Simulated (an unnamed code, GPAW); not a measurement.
# HfS2 (model structure) sheet: optical absorption, part 2 of 2

A sheet has no bulk dielectric constant, so the results for HfS2 (model structure) are given per area. The cell was made here by substitution or stacking, whether or not such a phase is known. The cell is first relaxed with the unnamed code.

GPAW 26.7.0; DFT, PBE, plane-wave PAW (GPAW data sets), scalar-relativistic, RPA, optical limit.

So far: Set-up; Relaxation.

## (3) Ground state

The self-consistent density comes first; it also tells whether there is a gap, which decides the occupations and the need for a Drude term.

This step: DFT, PBE, plane-wave PAW (GPAW data sets), scalar-relativistic, ground state (GPAW 26.7.0).

The cell differs from the one that the last finished run ended in (c 29.615 → 18.805 Å).

The input, gs.py:

```python
from ase import Atoms
from ase.dft.bandgap import bandgap
from gpaw import GPAW, PW, FermiDirac

atoms = Atoms(['Hf', 'S', 'S'],
              cell=[[3.653831198710, -0.000080490873, 0.000000000000],
                    [1.826985306496, 3.164270393786, 0.000000000000],
                    [0.000000000000, 0.000000000000, 18.805061010000]],
              scaled_positions=[[0.999665916700, 0.999665916700, 0.500000000000],
                                [0.332999250033, 0.332999250033, 0.576812612900],
                                [0.666332583367, 0.666332583367, 0.423187387100]],
              pbc=[True, True, False])
atoms.calc = GPAW(mode=PW(500), xc='PBE', kpts={'size': (7, 7, 1), 'gamma': True},
                  occupations=FermiDirac(0.05), maxiter=150, txt='gs.txt')
print('energy (eV)', atoms.get_potential_energy())
print('Fermi level (eV)', atoms.calc.get_fermi_level())
print('valence electrons', atoms.calc.get_number_of_electrons())
print('gap (eV)', bandgap(atoms.calc, output=None)[0])
print('direct gap (eV)', bandgap(atoms.calc, direct=True, output=None)[0])
atoms.calc.write('gs.gpw')
```

Run with:

```bash
OMP_NUM_THREADS=1 python gs.py
```

Numbers of over 12 decimals in the logs are rounded to 6 here.

The program printed:

```text
__  _  _
 | _ |_)|_||  |
 |__||  | ||/\| - 26.7.0

Versions:
  Python: 3.12.14
  ASE:    3.29.0
  Numpy:  2.5.5
  Scipy:  1.18.1
  Libxc:  7.0.0

Input parameters:
  mode=PW(ecut=500.0),
  kpts=MonkhorstPack(size=(7, 7, 1), gamma=True),
  maxiter=150,
  occupations=Occupations(name='fermi-dirac', width=0.05, fixmagmom=False),
  xc=XC(name='PBE')

Diagonalizing LCAO Hamiltonian
Converting LCAO to pw mode

       S          Hf

             S

Atoms  # Å, Bohr magnetons
|   | symbol |        x |        y |         z |    initial magnetic moments |
| 0 |     Hf | 5.478985 | 3.163133 |  9.402531 | ( 0.0000,  0.0000,  0.0000) |
| 1 |      S | 1.825108 | 1.053673 | 10.846996 | ( 0.0000,  0.0000,  0.0000) |
| 2 |      S | 3.652047 | 2.108403 |  7.958065 | ( 0.0000,  0.0000,  0.0000) |

Unit cell  # Å
| periodic |        x |         y |         z |   lengths |    angles |
|      yes | 3.653831 | -0.000080 |  0.000000 |  3.653831 | 90.000000 |
|      yes | 1.826985 |  3.164270 |  0.000000 |  3.653831 | 90.000000 |
|       no | 0.000000 |  0.000000 | 18.805061 | 18.805061 | 60.000000 |

Number of symmetries: 2
Symmetry operations  # r_c * U_cc + t_c -> r_c
|   | kind |            matrix            |
| 0 |  E   |  1, 0, 0,  0, 1, 0,  0, 0, 1 |
| 1 |  σ   |  0, 1, 0,  1, 0, 0,  0, 0, 1 |

BZ-sampling:
  Number of BZ points: 49
  Number of IBZ points: 16

  Monkhorst-Pack size: [7, 7, 1]
  Monkhorst-Pack shift: [0, 0, 0]

K-points  # in reciprocal-cell coordinates
|     |                                coordinates |     weight |
|   0 | (  0.00000000,   0.00000000,   0.00000000) | 0.02040816 |
|   1 | (  0.14285714,  -0.14285714,   0.00000000) | 0.04081633 |
|   2 | (  0.14285714,   0.00000000,   0.00000000) | 0.08163265 |
|   3 | (  0.14285714,   0.14285714,   0.00000000) | 0.04081633 |
|   4 | (  0.28571429,  -0.28571429,   0.00000000) | 0.04081633 |
|   5 | (  0.28571429,  -0.14285714,   0.00000000) | 0.08163265 |
|   6 | (  0.28571429,   0.00000000,   0.00000000) | 0.08163265 |
|   7 | (  0.28571429,   0.14285714,   0.00000000) | 0.08163265 |
|   8 | (  0.28571429,   0.28571429,   0.00000000) | 0.04081633 |
|   9 | (  0.42857143,  -0.42857143,   0.00000000) | 0.04081633 |
| ... |                                            |            |
|  15 | (  0.42857143,   0.42857143,   0.00000000) | 0.04081633 |

Plane wave coefficients: 5555
Cutoff: 500.0 eV

Spin-components: 1 (collinear spins)
Bands:           19
Projectors:      16
Spin-degeneracy: 2
Datatype:        complex128

Parallelization:
  kpt:    1
  domain: 1
  band:   1

Density:
  Valence electrons: 24.0
  Components: 1
  Grid points: [20 20 98]
  Charge: 0.0  # |e|

Potential:
  Grid points: [20 20 98]

species:
  Hf:
    name:    Hafnium
    id:
    Z:       72.0
    valence: 12
    core:    60
    charge:  0.0  # [|e|]
    compensation charges:
      type: gauss
      rc: 0.41  # [Å]
      lmax: 2
    cutoffs:
      filter: 2.36  # [Å]
      core: 4.02  # [Å]
    projectors
    | kind |    occ | energy [eV] | rcut [Å] |
    |   5s |  2.000 |     -66.831 |    1.397 |
    |   6s |  2.000 |      -5.097 |    1.397 |
    |   5p |  6.000 |     -35.599 |    1.307 |
    |   6p |  0.000 |      -1.401 |    1.307 |
    |   5d |  2.000 |      -2.699 |    1.334 |
    |    d |        |      24.513 |    1.334 |

    Using partial waves for Hf as LCAO basis

  S:
    name:    Sulfur
    id:
    Z:       16.0
    valence: 6
    core:    10
    charge:  0.0  # [|e|]
    compensation charges:
      type: gauss
      rc: 0.24  # [Å]
      lmax: 2
    cutoffs:
      filter: 1.77  # [Å]
      core: 1.66  # [Å]
    projectors
    | kind |    occ | energy [eV] | rcut [Å] |
    |   3s |  2.000 |     -17.254 |    0.974 |
    |   3p |  4.000 |      -7.008 |    0.979 |
    |    s |        |       9.957 |    0.974 |
    |    p |        |      20.203 |    0.979 |
    |    d |        |       0.000 |    0.900 |

    Using partial waves for S as LCAO basis

Reference energy: -431601.355070  # eV

eigensolver:
  PPCG
  Converge bands: occupied
  niter=2

density mixing:
  MSR1-Mixer
  Pratt-step length: 0.05
  Maximum mixing coefficient: 0.75
  Old densities: 10
  SVD Regularization: 0.005
  Good broyden scale: 1.0
  Trust region scale: 1.0
  Backstep threshold: 4.0
  History deletion threshold: 6.0
  Fourier metric: weight=20.0, sigma=0.015

occupation numbers:
  Fermi-Dirac:
    width: 0.0500  # eV

poisson solver:
  ecut: 4000.0  # eV

xc functional:
  name: PBE with 2 nearest neighbor stencil

convergence criteria:
- Maximum [total energy] change in last 3 cyles: 0.0005 eV / valence electron
- Maximum integral of absolute [dens]ity change: 0.0001 electrons / valence electron
- Maximum integral of absolute [eigenst]ate change: 4e-08 eV^2 / valence electron
maximum number of iterations: 150

SCF iterations
|iter     |      energy | eigst |  dens |
|iter:   1||  -21.280643 | -0.04 |       |
|iter:   2||  -21.088559 | -1.54 | -1.00 |
|iter:   3||  -20.439063 | -1.02 | -1.06 |
|iter:   4||  -20.433239 | -2.12 | -1.55 |
|iter:   5||  -20.433338c| -2.90 | -1.82 |
|iter:   6||  -20.432559c| -3.21 | -2.08 |
|iter:   7||  -20.432587c| -4.12 | -3.27 |
|iter:   8||  -20.432591c| -4.60 | -3.67 |
|iter:   9||  -20.432592c| -5.10 | -4.40c|
|iter:  10||  -20.432592c| -5.52 | -5.11c|
|iter:  11||  -20.432592c| -5.99 | -5.41c|
|iter:  12||  -20.432592c| -6.40 | -5.44c|
|iter:  13||  -20.432592c| -6.87 | -5.92c|
|iter:  14||  -20.432593c| -7.27 | -6.42c|
|iter:  15||  -20.432593c| -7.58c| -6.86c|

Converged in 15 steps
Energy contributions relative to reference atoms: (reference = -431601.355070)

Energy contributions:
  Kinetic:          18.773867
  Coulomb:         -21.800717
  Zero:             -0.267883
  External:          0.000000
  Xc:              -17.137859
  Entropy:          -0.000000
  Spinorbit:         0.000000
  ----------------------------
  Free energy:     -20.432593
  Extrapolated:    -20.432593

dipole moment: (19.892874, 11.484572, -0.000075)  # |e|*Ang

Fermi level: -2.199
Eigenvalues  # (at kpt = [0.000, 0.000, 0.000])
| band index |      eig [eV] | occ [0-2] |
|          0 |       -64.732 |     2.000 |
|        ... |               |           |
|          4 |       -15.594 |     2.000 |
|          5 |       -14.223 |     2.000 |
|          6 |        -6.810 |     2.000 |
|          7 |        -5.430 |     2.000 |
|          8 |        -5.430 |     2.000 |
|          9 |        -3.672 |     2.000 |
|         10 |        -2.850 |     2.000 |
|         11 |        -2.850 |     2.000 |
|         12 |        -0.776 |     0.000 |
|         13 |        -0.776 |     0.000 |
|         14 |        -0.021 |     0.000 |
|         15 |         2.487 |     0.000 |
|         16 |         2.861 |     0.000 |
|         17 |         2.861 |     0.000 |
|         18 |         3.198 |     0.000 |

Gap: 1.359 eV
Transition (v -> c):
  (s=0, k=0, n=11, [0.00, 0.00, 0.00]) -> (s=0, k=12, n=12, [0.43, 0.00, 0.00])
Direct/indirect transitions are different
Direct gap: 2.075 eV
Transition at: (s=0, k=0, n=11, [0.00, 0.00, 0.00])
vacuum-level: 3.575  # V

--- standard output ---
energy (eV) -20.432593
Fermi level (eV) -2.198659
valence electrons 24.0
gap (eV) 1.358838
direct gap (eV) 2.074815
```

Numbers from this step:

| Property | Result |
| --- | --- |
| energy | -20.43 eV |
| Fermi energy | -2.199 eV |
| gap on the k-mesh | 1.359 eV |
| direct gap on the mesh | 2.075 eV |
| electrons | 24 |

There is a gap, 1.36 eV on this mesh (points off the mesh can give less), so no carriers' term is needed.

## (4) Bands for the response

At the fixed density, many empty bands are solved on the mesh of the response, since the spectrum sums over them.

This step: DFT, PBE, plane-wave PAW (GPAW data sets), scalar-relativistic, bands at fixed density (GPAW 26.7.0).

The input, nscf.py:

```python
from ase.dft.bandgap import bandgap
from gpaw import GPAW, FermiDirac

calc = GPAW('gs.gpw').fixed_density(kpts={'size': (18, 18, 1), 'gamma': True}, nbands=55, convergence={'bands': 49},
                                    occupations=FermiDirac(0.001), txt='nscf.txt')
print('gap (eV)', bandgap(calc, output=None)[0])
print('direct gap (eV)', bandgap(calc, direct=True, output=None)[0])
print('top band over the Fermi level (eV)', min(calc.get_eigenvalues(kpt=k)[48] for k in range(len(calc.get_ibz_k_points()))) - calc.get_fermi_level())
calc.write('full.gpw', mode='all')
```

Run with:

```bash
OMP_NUM_THREADS=1 python nscf.py
```

The program printed:

```text
Diagonalizing LCAO Hamiltonian
Converting LCAO to pw mode
convergence criteria:
- Maximum integral of absolute [eigenst]ate change: 4e-08 eV^2 / valence electron
maximum number of iterations: 150

SCF iterations
|iter     |      energy | eigst |  dens |
|iter:   1||             | +3.52 |       |
|iter:   2||             | +2.14 |       |
|iter:   3||             | +1.22 |       |
|iter:   4||             | +0.14 |       |
|iter:   5||             | -0.75 |       |
|iter:   6||             | -1.65 |       |
|iter:   7||             | -2.39 |       |
|iter:   8||             | -3.15 |       |
|iter:   9||             | -3.78 |       |
|iter:  10||             | -4.42 |       |
|iter:  11||             | -5.01 |       |
|iter:  12||             | -5.63 |       |
|iter:  13||             | -6.13 |       |
|iter:  14||             | -6.66 |       |
|iter:  15||             | -7.08 |       |
|iter:  16||             | -7.54c|       |
SCF steps: 16
  __  _  _
 | _ |_)|_||  |
 |__||  | ||/\| - 26.7.0

Versions:
  Python: 3.12.14
  ASE:    3.29.0
  Numpy:  2.5.5
  Scipy:  1.18.1
  Libxc:  7.0.0

Input parameters:
  mode=PW(ecut=500.0),
  convergence={'bands': 49},
  gpts=array([20, 20, 98]),
  kpts=MonkhorstPack(size=(18, 18, 1), gamma=True),
  maxiter=150,
  nbands=55,
  occupations=Occupations(name='fermi-dirac', width=0.001, fixmagmom=False),
  parallel={},
  xc=XC(name='PBE')

--- standard output ---
gap (eV) 1.327378
direct gap (eV) 2.074815
top band over the Fermi level (eV) 17.714890
```

This step gave:

```
gap on the k-mesh : 1.327 eV
```

## (5) Dielectric function, RPA

Transitions between filled and empty bands, summed over the zone, give the optical response, so mesh, band count and broadening shape it.

The induced potential is part of this response.

This step: DFT, PBE, plane-wave PAW (GPAW data sets), scalar-relativistic, RPA, optical limit (GPAW 26.7.0).

The input, df.py:

```python
from gpaw.response.df import DielectricFunction

df = DielectricFunction('full.gpw', frequencies={'type': 'nonlinear', 'domega0': 0.03, 'omega2': 8},
                        ecut=60,
                        eta=0.1,
                        nbands=49,
                        truncation='2D',
                        txt='df.txt')
for direction in ['x', 'z']:
    df.get_polarizability(xc='RPA', direction=direction, filename=f'df_{direction}.csv')
```

Run with:

```bash
OMP_NUM_THREADS=1 python df.py
```

The program printed:

```text
Using integrator: PointIntegrator
NonLinearFrequencyDescriptor(from 0.000 to 83.625 eV, 524 points)
Nonperiodic BCs:  [False False  True]
Using integrator: PointIntegrator
NonLinearFrequencyDescriptor(from 0.000 to 83.625 eV, 524 points)
Nonperiodic BCs:  [False False  True]

Calculating chi0 body with:
    Ground state adapter containing:
    Number of spins: 1
    Number of kpoints: 324
    Number of irreducible kpoints: 91
    Number of completely occupied states: 12
    Number of partially occupied states: 12

    Linear response parametrization:
    q_c: [0.0, 0.0, 0.0]
    Number of frequency points: 524
    Planewave cutoff: 60.0
    Number of bands: 49
    Number of planewaves: 215
    Broadening (eta): 0.1

Integrating chi0 body.

Symmetries of q_c:
    Direct symmetries (Uq -> q): 2
    Indirect symmetries (TUq -> q): 2
In total 4 allowed symmetries.

91 groups of equivalent kpoints. 71.913580% reduction.

Integral kind: spectral function

Calculating chi0 optical extensions with:
    Ground state adapter containing:
    Number of spins: 1
    Number of kpoints: 324
    Number of irreducible kpoints: 91
    Number of completely occupied states: 12
    Number of partially occupied states: 12

    Linear response parametrization:
    Number of frequency points: 524
    Planewave cutoff: 60.0
    Number of bands: 49
    Number of planewaves: 215
    Broadening (eta): 0.1
Integrating chi0 head and wings.

Symmetries of q_c:
    Direct symmetries (Uq -> q): 2
    Indirect symmetries (TUq -> q): 2
In total 4 allowed symmetries.

91 groups of equivalent kpoints. 71.913580% reduction.

Integral kind: spectral function wings
```

Read-outs, printed or worked out from the files:

```
static polarisability along x : 3.558 Å
strongest absorbance peak     : 6.155 eV
peak absorbance               : 13.66 %
```

Some rows of df_x.csv (energy; Re and Im without local fields; Re and Im with them):

```text
0.000000, 4.049732, 0.000000, 3.558236, 0.000000
0.460735, 4.126617, 0.034585, 3.622304, 0.028780
0.943989, 4.407115, 0.087313, 3.854828, 0.072054
1.451455, 5.107238, 0.215922, 4.427126, 0.174560
1.984998, 7.408777, 1.218343, 6.243273, 0.926811
2.546682, 4.510678, 9.385577, 4.939876, 7.430718
3.138794, -0.363670, 2.440980, -0.374399, 2.378554
3.763875, 0.885409, 1.197696, 0.673684, 1.172977
4.424758, 2.392029, 1.609523, 2.034201, 1.433878
5.124608, 3.701489, 2.949581, 3.184212, 2.382929
5.866977, 0.930547, 3.620709, 0.977106, 3.054353
6.655862, -0.475760, 3.436886, -0.267505, 3.276587
7.495775, -1.157324, 2.286214, -1.147257, 2.304084
8.391833, -0.667957, 1.749597, -0.767413, 1.655704
9.349861, -0.817026, 1.649270, -0.935111, 1.513837
10.376517, -1.220619, 1.431637, -1.246467, 1.246328
11.479449, -0.708246, 0.911223, -0.779874, 0.571551
12.667487, -0.715421, 0.861784, -0.524262, 0.589548
13.950874, -0.894762, 0.833635, -0.455929, 0.639151
```

The absorbance of the free sheet, E ∥ x has structure finer than the step of the table below, so its rows give means over 0.5 eV, whole bins alone (the curve runs from 0 to 15.0 eV). Peaks (eV: height): 2.82: 13.1, 3.43: 6.21, 5.37: 12.1, 6.18: 13.6, 9.82: 9.87, 13.34: 5.77.

Values under the direct gap are tails of Lorentzian lines. Table of absorbance of the free sheet, E ∥ x by photon energy; means over each step:

| photon energy (eV) | absorbance of the free sheet, E ∥ x (%) |
| --- | --- |
| 0.5 | 0.0112 |
| 1.0 | 0.0536 |
| 1.5 | 0.203 |
| 2.0 | 1.64 |
| 2.5 | 9.12 |
| 3.0 | 7.75 |
| 3.5 | 4.46 |
| 4.0 | 3.17 |
| 4.5 | 4.42 |
| 5.0 | 5.90 |
| 5.5 | 11.6 |
| 6.0 | 11.9 |
| 6.5 | 13.0 |
| 7.0 | 12.6 |
| 7.5 | 10.2 |
| 8.0 | 9.40 |
| 8.5 | 8.64 |
| 9.0 | 9.30 |
| 9.5 | 8.28 |
| 10.0 | 8.82 |
| 10.5 | 6.55 |
| 11.0 | 4.80 |
| 11.5 | 3.91 |
| 12.0 | 4.13 |
| 12.5 | 4.66 |
| 13.0 | 4.87 |
| 13.5 | 5.40 |
| 14.0 | 5.40 |
| 14.5 | 5.10 |

The Im polarisability per area has structure finer than the step of the table below, so its rows give means over 0.5 eV, whole bins alone (the curve runs from 0 to 15.0 eV). Peaks (eV: height): E ∥ x 2.82: 8.46, 5.37: 4.04, 6.12: 4.07; E ∥ z 12.26: 0.300, 13.69: 0.252.

Values under the direct gap are tails of Lorentzian lines. The Im polarisability per area by photon energy; means over each step:

```
photon energy (eV)  E ∥ x (Å)  E ∥ z (Å)
               0.5     0.0322     1.4e-4
               1.0     0.0814     2.8e-4
               1.5      0.207     4.5e-4
               2.0       1.27     7.2e-4
               2.5       6.30    0.00193
               3.0       4.60    0.00326
               3.5       2.13    0.00511
               4.0       1.28     0.0117
               4.5       1.61     0.0117
               5.0       1.97    0.00852
               5.5       3.76     0.0144
               6.0       3.56     0.0263
               6.5       3.65     0.0549
               7.0       3.24     0.0468
               7.5       2.40     0.0385
               8.0       2.04     0.0418
               8.5       1.75     0.0637
               9.0       1.80     0.0545
               9.5       1.50     0.0646
              10.0       1.53     0.0614
              10.5       1.06      0.111
              11.0      0.721      0.128
              11.5      0.557      0.152
              12.0      0.564      0.242
              12.5      0.614      0.256
              13.0      0.619      0.214
              13.5      0.666      0.239
              14.0      0.641      0.206
              14.5      0.584      0.180
```

The Re polarisability per area by photon energy:

| photon energy (eV) | E ∥ x (Å) | E ∥ z (Å) |
| --- | --- | --- |
| 0.0 | 3.56 | 0.332 |
| 0.5 | 3.63 | 0.333 |
| 1.0 | 3.90 | 0.334 |
| 1.5 | 4.51 | 0.336 |
| 2.0 | 6.33 | 0.339 |
| 2.5 | 5.75 | 0.343 |
| 3.0 | -1.66 | 0.346 |
| 3.5 | -0.322 | 0.353 |
| 4.0 | 1.44 | 0.356 |
| 4.5 | 2.13 | 0.356 |
| 5.0 | 2.91 | 0.366 |
| 5.5 | 1.55 | 0.379 |
| 6.0 | 1.61 | 0.400 |
| 6.5 | -0.123 | 0.392 |
| 7.0 | -0.398 | 0.372 |
| 7.5 | -1.14 | 0.388 |
| 8.0 | -0.870 | 0.404 |
| 8.5 | -0.624 | 0.421 |
| 9.0 | -0.862 | 0.421 |
| 9.5 | -0.833 | 0.441 |
| 10.0 | -1.14 | 0.462 |
| 10.5 | -1.26 | 0.497 |
| 11.0 | -0.951 | 0.470 |
| 11.5 | -0.771 | 0.512 |
| 12.0 | -0.564 | 0.516 |
| 12.5 | -0.488 | 0.391 |
| 13.0 | -0.414 | 0.451 |
| 13.5 | -0.492 | 0.441 |
| 14.0 | -0.464 | 0.408 |
| 14.5 | -0.535 | 0.477 |

## (6) What came out

```
static polarisability along x : 3.56 Å
strongest absorbance peak     : 6.16 eV
peak absorbance               : 13.7 %
```

In words: At this level (PBE, RPA) the HfS2 sheet has a static in-plane polarisability of 3.56 Å and absorbs 4.2 % of green light at normal incidence. In the base run the highest peak of the absorbance is 13.7 % of normally incident light, at 6.16 eV (E ∥ x, up to 15 eV). On the mesh the gap is 1.33 eV and the least direct gap 2.07 eV, so on this mesh the band edges lie at different points. Excitons and phonon-assisted transitions are missing; PBE gaps are as a rule too small, which pulls the onset down and the polarisability up. Spin-orbit coupling is left out although heavy atoms are present. The sum runs over mesh points, so small or evenly spaced maxima can still be ripples of the mesh. GPAW gives the polarisability directly, with the Coulomb interaction cut off across the sheet. In this version of GPAW the matrix elements of the optical limit are incomplete, which can lower ε − 1 by up to a tenth where first-row anions or d states rule, and shift it by more in d metals. Besides steps told in other documents, this task had 1 run with a known fault of program or setting; those not told in a step above aren't shown.

[Machine, clock and banner lines and Python warnings are left out of the logs.]

[Logs are printed without paths, hosts, clocks, repeated set-up lines and the standing remarks that a program may print on its own settings, such as how far it seeks lower states.]

[Hosts, paths, dates, database ids (printed as entryN), source tags and the programs' standing remarks are cut or masked in the printed files.]
